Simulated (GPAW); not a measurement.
The V K edge of atom 2 in VPbO3 (Pm-3m), with 6 O at 1.97 Å (octahedral, site symmetry m-3m), was computed in 2 ways: excited-electron core hole (neutral cell) and no core hole. Program and functional: GPAW, LDA + U, without spin-orbit coupling, Gaussian full width 1.01 eV up to 4 eV, rising linearly to 3.5 eV at 25 eV; cells of 5 and 20 atoms (the run without a hole in the smaller).

Each run is counted from its own lowest empty level or Fermi level and scaled to a mean of 1 over its first 20 eV.

```tsv
E (eV)	run 1	run 2
-2.00	0.00	0.00
-1.25	0.00	0.00
-0.50	0.00	0.00
0.25	0.01	0.01
1.00	0.02	0.01
1.75	0.09	0.08
2.50	0.18	0.22
3.25	0.31	0.30
4.00	0.40	0.34
4.75	0.30	0.27
5.50	0.14	0.12
6.25	0.05	0.03
7.00	0.01	0.00
7.75	0.00	0.00
8.50	0.00	0.01
9.25	0.02	0.09
10.00	0.12	0.36
10.75	0.44	0.89
11.50	1.03	1.58
12.25	1.76	2.17
13.00	2.39	2.49
13.75	2.72	2.39
14.50	2.61	1.83
15.25	2.02	1.24
16.00	1.42	1.10
16.75	1.32	1.41
17.50	1.71	1.93
18.25	2.28	2.43
19.00	2.78	2.85
19.75	3.17	3.14
20.50	3.37	3.16
21.25	3.25	2.82
22.00	2.80	2.27
22.75	2.22	1.76
23.50	1.75	1.48
24.25	1.53	1.48
25.00	1.58	1.70
25.75	1.84	2.05
26.50	2.21	2.39
27.25	2.54	2.62
28.00	2.70	2.64
28.75	2.64	2.47
29.50	2.41	2.21
30.25	2.11	1.96
31.00	1.86	1.80
31.75	1.70	1.71
```

Q: Which run is which?

Run 1: excited-electron core hole (neutral cell) (area from −2 to 6 eV 1.1, main maxima 4.0 eV (0.40), 14.0 eV (2.74), 20.6 eV (3.38) and 28.2 eV (2.71)). Run 2: no core hole (area from −2 to 6 eV 1.0, main maxima 4.0 eV (0.34), 13.2 eV (2.52), 20.2 eV (3.19) and 27.7 eV (2.65)). With each curve scaled to its own mean, the area from −2 to 6 eV with the hole is 1.1 against 1.0, and the centre of weight from −1 to 20 eV moves by +0.2 eV (first and strongest maxima below 20 eV: 4.0 eV (0.34) and 13.2 eV (2.52) without the hole, 4.0 eV (0.40) and 14.0 eV (2.74) with it); the shape changes all the same, by 16 % r.m.s.

Measured cost of the runs behind these results (GPAW, LDA+U, spin-polarised, VPbO3, cutoff 500 eV), all on 4 MPI ranks of Arm Neoverse N1, shared host:

| run | atoms | k-mesh | spectrum's k-mesh | empty bands | core hole | wall time |
| --- | --- | --- | --- | --- | --- | --- |
| SCF | 5 | 6×6×6 | – | – | – | 31 s |
| core-level spectrum | 5 | 9×9×9 | 7×7×7 | 44 | – | 83 s |
| core-level spectrum | 20 | 5×5×5 | 5×5×5 | 167 | XCH | 39 min |

[Banner, clock and machine lines of the logs are left out without a mark of their own.]

[Logs are printed without paths, hosts, clocks, repeated set-up lines and the standing remarks that a program may print on its own settings, such as how far it seeks lower states.]

[Hosts, paths, dates, database ids (printed as entryN), source tags and the programs' standing remarks are cut or masked in the printed files.]

[Lists of maxima count a maximum above −3 eV only where it reaches 4 % of the highest in the window and stands out from its surroundings by 2 % of it (1.5 % where it reaches 55 %); shoulders and weaker maxima are passed over, and of the rest the first, up to two pre-edge ones and the few strongest are named.]
